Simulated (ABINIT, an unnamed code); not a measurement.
# A GW chain in ABINIT: Li2HN (Imm2), part 2 of 3

Aim: the G0W0 gap of Li2HN (Imm2) on LDA, step by step.

ABINIT 10.8.3; LDA and many-body steps on it, plane waves. Known limits of the many-body steps: not at the basis limit; coarse k mesh.

So far. Step 2 (Ground state): The gap is indirect, with the least direct gap 0.19 eV higher.

## Step 3: Bands along the symmetry lines

Level of this step: DFT, LDA, plane waves, norm-conserving pseudopotentials (ABINIT).

Levels along a band path, at the cheap level, show where the edges lie and whether the meshes to come will hold them.

run.abi reads:

```
acell 3*1.0 Angstrom
rprim 
  -1.773195000000 2.707375000000 1.727571000000
  1.773195000000 -2.707375000000 1.727571000000
  1.773195000000 2.707375000000 -1.727571000000
ntypat 3
znucl 3 1 7
natom 4
typat 1 1 2 3
xred 
  0.805913000000 0.522038000000 0.283875000000
  0.238163000000 0.522038000000 0.716125000000
  0.237489000000 0.237489000000 0.000000000000
  0.938435000000 0.938435000000 0.000000000000
pp_dirpath "pseudos"
pseudos "Li.upf, H.upf, N.upf"
ecut 36
iscf -2
irdden 1
kptopt 0
nkpt 92
kpt 
  0.00000000 0.00000000 0.00000000
  0.06250000 -0.06250000 0.06250000
  0.12500000 -0.12500000 0.12500000
  0.18750000 -0.18750000 0.18750000
  0.25000000 -0.25000000 0.25000000
  0.31250000 -0.31250000 0.31250000
  0.37500000 -0.37500000 0.37500000
  0.43750000 -0.43750000 0.43750000
  0.50000000 -0.50000000 0.50000000
  0.48215498 -0.48215498 0.51784502
  0.46430996 -0.46430996 0.53569004
  0.44646494 -0.44646494 0.55353506
  0.42861992 -0.42861992 0.57138008
  0.41077490 -0.41077490 0.58922510
  0.39292988 -0.39292988 0.60707012
  0.37508486 -0.37508486 0.62491514
  0.35723984 -0.35723984 0.64276016
  -0.35723984 0.35723984 0.35723984
  -0.31258486 0.31258486 0.31258486
  -0.26792988 0.26792988 0.26792988
  -0.22327490 0.22327490 0.22327490
  -0.17861992 0.17861992 0.17861992
  -0.13396494 0.13396494 0.13396494
  -0.08930996 0.08930996 0.08930996
  -0.04465498 0.04465498 0.04465498
  0.00000000 0.00000000 0.00000000
  0.04397404 0.04397404 -0.04397404
  0.08794808 0.08794808 -0.08794808
  0.13192212 0.13192212 -0.13192212
  0.17589615 0.17589615 -0.17589615
  0.21987019 0.21987019 -0.21987019
  0.26384423 0.26384423 -0.26384423
  0.30781827 0.30781827 -0.30781827
  0.35179231 0.35179231 -0.35179231
  0.64820769 -0.35179231 0.35179231
  0.62968173 -0.37031827 0.37031827
  0.61115577 -0.38884423 0.38884423
  0.59262981 -0.40737019 0.40737019
  0.57410385 -0.42589615 0.42589615
  0.55557788 -0.44442212 0.44442212
  0.53705192 -0.46294808 0.46294808
  0.51852596 -0.48147404 0.48147404
  0.50000000 -0.50000000 0.50000000
  0.00000000 0.00000000 0.00000000
  0.00000000 0.06250000 0.00000000
  0.00000000 0.12500000 0.00000000
  0.00000000 0.18750000 0.00000000
  0.00000000 0.25000000 0.00000000
  0.00000000 0.31250000 0.00000000
  0.00000000 0.37500000 0.00000000
  0.00000000 0.43750000 0.00000000
  0.00000000 0.50000000 0.00000000
  0.03125000 0.46875000 0.03125000
  0.06250000 0.43750000 0.06250000
  0.09375000 0.40625000 0.09375000
  0.12500000 0.37500000 0.12500000
  0.15625000 0.34375000 0.15625000
  0.18750000 0.31250000 0.18750000
  0.21875000 0.28125000 0.21875000
  0.25000000 0.25000000 0.25000000
  0.28125000 0.21875000 0.21875000
  0.31250000 0.18750000 0.18750000
  0.34375000 0.15625000 0.15625000
  0.37500000 0.12500000 0.12500000
  0.40625000 0.09375000 0.09375000
  0.43750000 0.06250000 0.06250000
  0.46875000 0.03125000 0.03125000
  0.50000000 0.00000000 0.00000000
  0.43750000 0.00000000 0.00000000
  0.37500000 0.00000000 0.00000000
  0.31250000 0.00000000 0.00000000
  0.25000000 0.00000000 0.00000000
  0.18750000 0.00000000 0.00000000
  0.12500000 0.00000000 0.00000000
  0.06250000 0.00000000 0.00000000
  0.00000000 0.00000000 0.00000000
  0.00000000 0.00000000 0.06250000
  0.00000000 0.00000000 0.12500000
  0.00000000 0.00000000 0.18750000
  0.00000000 0.00000000 0.25000000
  0.00000000 0.00000000 0.31250000
  0.00000000 0.00000000 0.37500000
  0.00000000 0.00000000 0.43750000
  0.00000000 0.00000000 0.50000000
  0.03125000 0.03125000 0.46875000
  0.06250000 0.06250000 0.43750000
  0.09375000 0.09375000 0.40625000
  0.12500000 0.12500000 0.37500000
  0.15625000 0.15625000 0.34375000
  0.18750000 0.18750000 0.31250000
  0.21875000 0.21875000 0.28125000
  0.25000000 0.25000000 0.25000000
istwfk *1
nband 13
nbdbuf 2
tolwfr 1e-08
nstep 40
prtwf 0
prtvol 0
indata_prefix "in"
outdata_prefix "out"
tmpdata_prefix "tmp"
```

Run with:

```bash
$ OMP_NUM_THREADS=1 mpirun -n 4 abinit run.abi > log
```

Numbers of over 12 decimals in the logs are rounded to 6 here.

Log:

```text
.Version 10.8.3 of ABINIT. v10.8.2 released Aug 2026.

 Symmetries : space group Im m 2 (# 44); Bravais oI (body-center ortho.)
[... echo of the input left out ...]
== DATASET  1 ==================================================================
-   mpi_nproc: 4, omp_nthreads: 1 (-1 if OMP is not activated)

--- !DatasetInfo
iteration_state: {dtset: 1, }
dimensions: {natom: 4, nkpt: 92, mband: 13, nsppol: 1, nspinor: 1, nspden: 1, mpw: 2338, }
cutoff_energies: {ecut:  36.0, pawecutdg:  -1.0, }
electrons: {nelect:   1.20000000E+01, charge:   0.00000000E+00, occopt:   1.00000000E+00, tsmear:   1.00000000E-02, }

 Real(R)+Recip(G) space primitive vectors, cartesian coordinates (Bohr,Bohr^-1):
 R(1)= -3.3508529  5.1161973  3.2646361  G(1)=  0.0000000  0.0977288  0.1531564
 R(2)=  3.3508529 -5.1161973  3.2646361  G(2)=  0.1492157  0.0000000  0.1531564
 R(3)=  3.3508529  5.1161973 -3.2646361  G(3)=  0.1492157  0.0977288  0.0000000
 Unit cell volume ucvol=  2.2387078E+02 bohr^3
 Angles (23,13,12)=  1.22191906E+02  8.48796361E+01  1.23813512E+02 degrees

 getcut: wavevector=  0.0000  0.0000  0.0000  ngfft=  40  40  40
         ecut(hartree)=     36.000   => boxcut(ratio)=   2.13666

--- Pseudopotential description ------------------------------------------------
- Li Generated using ONCVPSP code by D. R. Hamann
-  3.00000   3.00000  180309                  znucl, zion, pspdat
12 -1012 1 -1 1944                            pspcod,pspxc,lmax,lloc,mmax
     nproj     2     2
  pspatm : epsatm=    2.61415252
         --- l  ekb(1:nproj) -->
             0   -4.854561   -1.448487
             1   -2.179236   -0.444438
 pspatm: atomic psp has been read  and splines computed

- H Generated using ONCVPSP code by D. R. Hamann
-  1.00000   1.00000  180309                  znucl, zion, pspdat
12 -1012 1 -1 1180                            pspcod,pspxc,lmax,lloc,mmax
     nproj     2     1
  pspatm : epsatm=    0.35439867
         --- l  ekb(1:nproj) -->
             0   -1.665338   -0.519510
             1   -0.275071
 pspatm: atomic psp has been read  and splines computed

- N Generated using ONCVPSP code by D. R. Hamann
-  7.00000   5.00000  180309                  znucl, zion, pspdat
12 -1012 1 -1 1058                            pspcod,pspxc,lmax,lloc,mmax
     nproj     2     2
  pspatm : epsatm=    5.30777321
         --- l  ekb(1:nproj) -->
[...]
pspatm: atomic psp has been read  and splines computed

--------------------------------------------------------------------------------

================================================================================
 prteigrs : about to open file out_EIG
 Non-SCF case, kpt    1 (  0.00000  0.00000  0.00000), residuals and eigenvalues=
  5.85E-09  3.94E-09  3.79E-09  5.52E-09  5.89E-09  2.00E-09  1.53E-09  3.26E-09
  7.73E-09  9.20E-09  7.90E-09  3.39E-09  3.69E-06
[...]
6.2799E-01
[...]
Non-SCF case, kpt   91 (  0.21875  0.21875  0.28125), residuals and eigenvalues=
[...]
6.9028E-01
 Non-SCF case, kpt   92 (  0.25000  0.25000  0.25000), residuals and eigenvalues=
[...]
-1.5498E+00 -1.5481E+00 -4.4747E-01 -1.4151E-01 -2.5908E-02 -4.4883E-03
  2.1796E-01  2.8460E-01  4.1204E-01  4.1460E-01  4.8769E-01  5.6417E-01
  6.8571E-01

--- !ResultsGS
iteration_state: {dtset: 1, }
comment   : Summary of ground state results
lattice_vectors:
- [ -3.3508529,   5.1161973,   3.2646361, ]
- [  3.3508529,  -5.1161973,   3.2646361, ]
- [  3.3508529,   5.1161973,  -3.2646361, ]
lattice_lengths: [   6.93264,    6.93264,    6.93264, ]
lattice_angles: [122.192,  84.880, 123.814, ] # degrees, (23, 13, 12)
lattice_volume:   2.2387078E+02
convergence: {deltae:  0.000E+00, res2:  0.000E+00, residm:  9.977E-09, diffor:  0.000E+00, }
etotal    :  -2.52463181E+01
entropy   :   0.00000000E+00
fermie    :   4.23953738E-02
cartesian_stress_tensor: null
pressure_GPa: null
xred      :
- [  8.0591E-01,   5.2204E-01,   2.8388E-01, Li]
- [  2.3816E-01,   5.2204E-01,   7.1613E-01, Li]
- [  2.3749E-01,   2.3749E-01,   1.0518E-18,  H]
- [  9.3844E-01,   9.3844E-01,   3.7591E-17,  N]
cartesian_forces: null
force_length_stats: {min: null, max: null, mean: null, }

 Integrated electronic density in atomic spheres:
 ------------------------------------------------
 Atom  Sphere_radius  Integrated_density
[...]
================================================================================

 ----iterations are completed or convergence reached----

 Mean square residual over all n,k,spin=   40.000E-10; max=  99.770E-10
 reduced coordinates (array xred) for    4 atoms
[...]
0.237489000000      0.237489000000      0.000000000000
       0.938435000000      0.938435000000      0.000000000000

 cartesian coordinates (angstrom) at end:
    1     -0.000000     1.537112     1.803715
    2      1.773195     1.170263     0.076144
    3     -0.000000     0.000000     0.820558
    4      0.000000     0.000000     3.242426
 length scales=  1.889726125908  1.889726125908  1.889726125908 bohr
              =  1.000000000000  1.000000000000  1.000000000000 angstroms
 prteigrs : about to open file out_EIG
 Eigenvalues (hartree) for nkpt=  92  k points:
 kpt#   1, nband= 13, wtk=  1.00000, kpt=  0.0000  0.0000  0.0000 (reduced coord)
[...]
kpt#   2, nband= 13, wtk=  1.00000, kpt=  0.0625 -0.0625  0.0625 (reduced coord)
[...]
kpt#   3, nband= 13, wtk=  1.00000, kpt=  0.1250 -0.1250  0.1250 (reduced coord)
[...]
kpt#  91, nband= 13, wtk=  1.00000, kpt=  0.2188  0.2188  0.2813 (reduced coord)
  -1.54977   -1.54807   -0.44799   -0.13919   -0.02868   -0.00214    0.22003    0.28416
   0.40898    0.41319    0.48727    0.55926    0.69028
 kpt#  92, nband= 13, wtk=  1.00000, kpt=  0.2500  0.2500  0.2500 (reduced coord)
  -1.54977   -1.54807   -0.44747   -0.14151   -0.02591   -0.00449    0.21796    0.28460
   0.41204    0.41460    0.48769    0.56417    0.68571

== END DATASET(S) ==============================================================
================================================================================

 -outvars: echo values of variables after computation  --------
            nband          13
             nkpt          92
          spgroup          44
 [... the other variables as echoed above ...]

 Calculation completed.
```

Numbers from this step:

```
gap                        : 2.659 eV
k of the valence top       : 0.044, 0.044, -0.044
k of the conduction bottom : 0.5, -0.5, 0.5
least direct gap           : 2.851 eV
```

The gap is 2.659 eV, −0.001 eV from the run before at this level.

The electronic bands at the labelled points (eV, zero at the top of the highest filled band; v1 is the highest filled band, c1 the lowest empty one):

```
     point      v4     v3     v2     v1    c1    c2     c3     c4
         Γ  -13.90  -2.87  -0.03   0.00  2.85  7.02   8.21   8.53
   halfway  -13.77  -3.25  -1.30  -0.73  3.49  7.68   8.70   9.51
         X  -13.62  -3.59  -2.03  -1.31  2.66  8.39  10.14  10.86
   halfway  -13.62  -3.52  -1.99  -1.63  3.10  8.49  10.07  10.37
        F0  -13.62  -3.33  -2.14  -1.84  3.96  7.81   9.82  10.32
jump to Σ0  -13.62  -3.33  -2.14  -1.84  3.96  7.81   9.82  10.32
   halfway  -13.75  -2.91  -1.76  -0.90  4.32  6.70   8.43  10.59
         Γ  -13.90  -2.87  -0.03   0.00  2.85  7.02   8.21   8.53
   halfway  -13.55  -4.93  -0.65  -0.09  4.57  7.74   8.54   9.72
        Λ0  -13.44  -5.03  -1.70  -0.87  4.72  8.35   9.18  10.32
jump to G0  -13.44  -5.03  -1.70  -0.87  4.72  8.35   9.18  10.32
   halfway  -13.56  -4.13  -1.95  -1.19  3.41  8.52   9.87  10.51
         X  -13.62  -3.59  -2.03  -1.31  2.66  8.39  10.14  10.86
 jump to Γ  -13.90  -2.87  -0.03   0.00  2.85  7.02   8.21   8.53
   halfway  -13.63  -4.13  -0.94  -0.73  4.05  7.96   8.07   9.81
         R  -13.34  -5.01  -1.43  -1.34  2.89  8.47   9.63  11.16
   halfway  -13.33  -5.01  -1.68  -1.29  3.63  7.80   9.79  10.48
         W  -13.33  -5.01  -1.86  -1.28  4.78  6.59  10.06  10.13
   halfway  -13.36  -5.32  -1.35  -0.86  5.45  6.28   9.62  10.16
         S  -13.39  -5.57  -0.93  -0.32  6.06  6.50   8.54   8.94
   halfway  -13.66  -4.36  -0.56  -0.18  4.40  7.38   8.38   8.99
         Γ  -13.90  -2.87  -0.03   0.00  2.85  7.02   8.21   8.53
   halfway  -13.79  -2.96  -1.61  -0.39  3.93  7.32   8.30   9.00
         T  -13.67  -3.00  -2.77  -0.70  4.89  7.46   7.60   8.81
   halfway  -13.51  -4.11  -2.44  -0.86  5.67  6.20   8.37  10.14
         W  -13.33  -5.01  -1.86  -1.28  4.78  6.59  10.06  10.13
```

The electronic bands as a text plot (rows in eV, shown from -8.0 to 8.7 only; labels by their first letter):

```
    8.3 |+++ +++++   +++++++++++++++ +++++      ++ ++++++++   +
    7.6 |  ++             +++       ++    +        ++    +++++
    6.9 |++       +  +++++         +       +     ++  ++++   ++
    6.2 |          ++                       +++++             +++
    5.5 |                    ++               +  ++          ++
    4.8 |          ++       +  +            ++            +++  ++
    4.1 |         +  +     +        +++    +       ++    +
    3.5 | +++    +    +   +     +      +  +             +
    2.8 |+   ++++      +++       +++    ++           +++
    2.1 |
    1.4 |
    0.7 |
    0.0 |**           *******      *             ********
   -0.7 | ***        **    *****    ***       *******    ******
   -1.4 |   ***** ***        ******   *********         **     **
   -2.1 |    *********          ***        **             *   ***
   -2.8 |***       *******         *                 *********
   -3.5 |   *******       *      ** *                        *
   -4.2 |                  *    *    **            **         *
   -4.9 |                      *       *******                 **
   -5.6 |                   ***               *****
   -6.3 |
   -7.0 |
   -7.7 |
         Γ     XF|Σ     Γ     Λ|GX|Γ     R  W   S     Γ     T   W
```

## Step 4: Empty states on the mesh, 4×4×4 mesh, 39 bands

The sums over transitions need many empty states on a uniform mesh; this step solves for them.

run.abi reads:

```
acell 3*1.0 Angstrom
rprim 
  -1.773195000000 2.707375000000 1.727571000000
  1.773195000000 -2.707375000000 1.727571000000
  1.773195000000 2.707375000000 -1.727571000000
ntypat 3
znucl 3 1 7
natom 4
typat 1 1 2 3
xred 
  0.805913000000 0.522038000000 0.283875000000
  0.238163000000 0.522038000000 0.716125000000
  0.237489000000 0.237489000000 0.000000000000
  0.938435000000 0.938435000000 0.000000000000
pp_dirpath "pseudos"
pseudos "Li.upf, H.upf, N.upf"
ecut 36
ngkpt 4 4 4
nshiftk 1
shiftk 0 0 0
kptopt 1
chksymbreak 0
iscf -2
irdden 1
istwfk *1
nband 39
nbdbuf 4
tolwfr 1e-09
nstep 60
prtvol 0
indata_prefix "in"
outdata_prefix "out"
tmpdata_prefix "tmp"
```

Log:

```text
.Version 10.8.3 of ABINIT. v10.8.2 released Aug 2026.

 Symmetries : space group Im m 2 (# 44); Bravais oI (body-center ortho.)
[... echo of the input left out ...]
== DATASET  1 ==================================================================
-   mpi_nproc: 4, omp_nthreads: 1 (-1 if OMP is not activated)

--- !DatasetInfo
iteration_state: {dtset: 1, }
dimensions: {natom: 4, nkpt: 18, mband: 39, nsppol: 1, nspinor: 1, nspden: 1, mpw: 2332, }
cutoff_energies: {ecut:  36.0, pawecutdg:  -1.0, }
electrons: {nelect:   1.20000000E+01, charge:   0.00000000E+00, occopt:   1.00000000E+00, tsmear:   1.00000000E-02, }

 Real(R)+Recip(G) space primitive vectors, cartesian coordinates (Bohr,Bohr^-1):
 R(1)= -3.3508529  5.1161973  3.2646361  G(1)=  0.0000000  0.0977288  0.1531564
 R(2)=  3.3508529 -5.1161973  3.2646361  G(2)=  0.1492157  0.0000000  0.1531564
 R(3)=  3.3508529  5.1161973 -3.2646361  G(3)=  0.1492157  0.0977288  0.0000000
 Unit cell volume ucvol=  2.2387078E+02 bohr^3
 Angles (23,13,12)=  1.22191906E+02  8.48796361E+01  1.23813512E+02 degrees

 getcut: wavevector=  0.0000  0.0000  0.0000  ngfft=  40  40  40
         ecut(hartree)=     36.000   => boxcut(ratio)=   2.13666

--- Pseudopotential description ------------------------------------------------
- Li Generated using ONCVPSP code by D. R. Hamann
-  3.00000   3.00000  180309                  znucl, zion, pspdat
12 -1012 1 -1 1944                            pspcod,pspxc,lmax,lloc,mmax
     nproj     2     2
  pspatm : epsatm=    2.61415252
         --- l  ekb(1:nproj) -->
             0   -4.854561   -1.448487
             1   -2.179236   -0.444438
 pspatm: atomic psp has been read  and splines computed

- H Generated using ONCVPSP code by D. R. Hamann
-  1.00000   1.00000  180309                  znucl, zion, pspdat
12 -1012 1 -1 1180                            pspcod,pspxc,lmax,lloc,mmax
     nproj     2     1
  pspatm : epsatm=    0.35439867
         --- l  ekb(1:nproj) -->
             0   -1.665338   -0.519510
             1   -0.275071
 pspatm: atomic psp has been read  and splines computed

- N Generated using ONCVPSP code by D. R. Hamann
-  7.00000   5.00000  180309                  znucl, zion, pspdat
12 -1012 1 -1 1058                            pspcod,pspxc,lmax,lloc,mmax
     nproj     2     2
  pspatm : epsatm=    5.30777321
         --- l  ekb(1:nproj) -->
[...]
pspatm: atomic psp has been read  and splines computed

--------------------------------------------------------------------------------

================================================================================
 prteigrs : about to open file out_EIG
 Non-SCF case, kpt    1 (  0.00000  0.00000  0.00000), residuals and eigenvalues=
  8.73E-11  8.27E-10  1.26E-10  7.61E-11  2.09E-10  1.49E-10  5.38E-10  8.39E-10
  4.34E-11  6.49E-11  1.47E-10  6.55E-11  1.78E-10  3.41E-11  1.18E-10  1.60E-10
  6.52E-11  3.75E-10  2.36E-10  2.10E-10  6.16E-11  9.95E-10  3.55E-10  2.36E-10
[...]
6.98E-10  3.12E-10  2.05E-10  2.12E-08  6.81E-09  1.15E-05  4.26E-04
 -1.5523E+00 -1.5460E+00 -4.6840E-01 -6.2921E-02  4.1343E-02  4.2395E-02
  1.4718E-01  3.0032E-01  3.4423E-01  3.5601E-01  5.1723E-01  5.2309E-01
  5.7378E-01  6.0694E-01  6.5033E-01  7.8366E-01  7.9034E-01  8.7634E-01
  9.3090E-01  9.7692E-01  1.1813E+00  1.2797E+00  1.3641E+00  1.3755E+00
  1.4412E+00  1.4710E+00  1.4892E+00  1.5213E+00  1.5476E+00  1.5521E+00
  1.6466E+00  1.6780E+00  1.7156E+00  1.8063E+00  1.8115E+00  1.8649E+00
[...]
prteigrs : prtvol=0 or 1, do not print more k-points.

--- !ResultsGS
iteration_state: {dtset: 1, }
comment   : Summary of ground state results
lattice_vectors:
- [ -3.3508529,   5.1161973,   3.2646361, ]
- [  3.3508529,  -5.1161973,   3.2646361, ]
- [  3.3508529,   5.1161973,  -3.2646361, ]
lattice_lengths: [   6.93264,    6.93264,    6.93264, ]
lattice_angles: [122.192,  84.880, 123.814, ] # degrees, (23, 13, 12)
lattice_volume:   2.2387078E+02
convergence: {deltae:  0.000E+00, res2:  0.000E+00, residm:  9.988E-10, diffor:  0.000E+00, }
etotal    :  -2.52463181E+01
entropy   :   0.00000000E+00
fermie    :   4.23953738E-02
cartesian_stress_tensor: null
pressure_GPa: null
xred      :
- [  8.0591E-01,   5.2204E-01,   2.8388E-01, Li]
- [  2.3816E-01,   5.2204E-01,   7.1613E-01, Li]
- [  2.3749E-01,   2.3749E-01,   1.0518E-18,  H]
- [  9.3844E-01,   9.3844E-01,   3.7591E-17,  N]
cartesian_forces: null
force_length_stats: {min: null, max: null, mean: null, }

 Integrated electronic density in atomic spheres:
 ------------------------------------------------
 Atom  Sphere_radius  Integrated_density
[...]
================================================================================

 ----iterations are completed or convergence reached----

 Mean square residual over all n,k,spin=   34.400E-11; max=  99.877E-11
 reduced coordinates (array xred) for    4 atoms
[...]
0.237489000000      0.237489000000      0.000000000000
       0.938435000000      0.938435000000      0.000000000000

 cartesian coordinates (angstrom) at end:
    1     -0.000000     1.537112     1.803715
    2      1.773195     1.170263     0.076144
    3     -0.000000     0.000000     0.820558
    4      0.000000     0.000000     3.242426
 length scales=  1.889726125908  1.889726125908  1.889726125908 bohr
              =  1.000000000000  1.000000000000  1.000000000000 angstroms
 prteigrs : about to open file out_EIG
 Eigenvalues (hartree) for nkpt=  18  k points:
 kpt#   1, nband= 39, wtk=  0.01563, kpt=  0.0000  0.0000  0.0000 (reduced coord)
[...]
0.79034    0.87634    0.93090    0.97692    1.18133    1.27968    1.36412    1.37555
   1.44115    1.47102    1.48917    1.52128    1.54764    1.55210    1.64665    1.67805
   1.71557    1.80631    1.81145    1.86488    1.86724    1.92575    1.95819
 prteigrs : prtvol=0 or 1, do not print more k-points.

== END DATASET(S) ==============================================================
================================================================================

 -outvars: echo values of variables after computation  --------
            nband          39
             nkpt          18
          spgroup          44
 [... the other variables as echoed above ...]

 Calculation completed.
```

This step gave:

* gap: 2.660 eV
* k of the valence top: 0, 0, 0
* k of the conduction bottom: 0.5, 0.5, 0.5
* least direct gap: 2.851 eV
* k points computed: 18
* lowest point of the top converged band, above the valence top: 44.44 eV

On this mesh the gap is 2.660 eV.

(Continued in part 3 of 3.)

[Paths, hosts, dates, memory and timing lines, banners, echoed tables and standing remarks are left out of the program output.]

[Logs are printed without paths, hosts, clocks, repeated set-up lines and the standing remarks that a program may print on its own settings, such as how far it seeks lower states.]

[Runs of the session that timed out or met a known fault of the program may be left out.]

[Hosts, paths, dates, database ids (printed as entryN), source tags and the programs' standing remarks are cut or masked in the printed files.]

[G0W0 gaps are taken among the corrected bands and points alone; a level outside them can change the order at an edge.]

[Where the unnamed code stands beside ABINIT at settings called matched, ABINIT's density can come from a denser mesh and the files from another edition; pairs whose starting gaps differed by over 0.03 eV were left out, so agreement reads better than it is.]
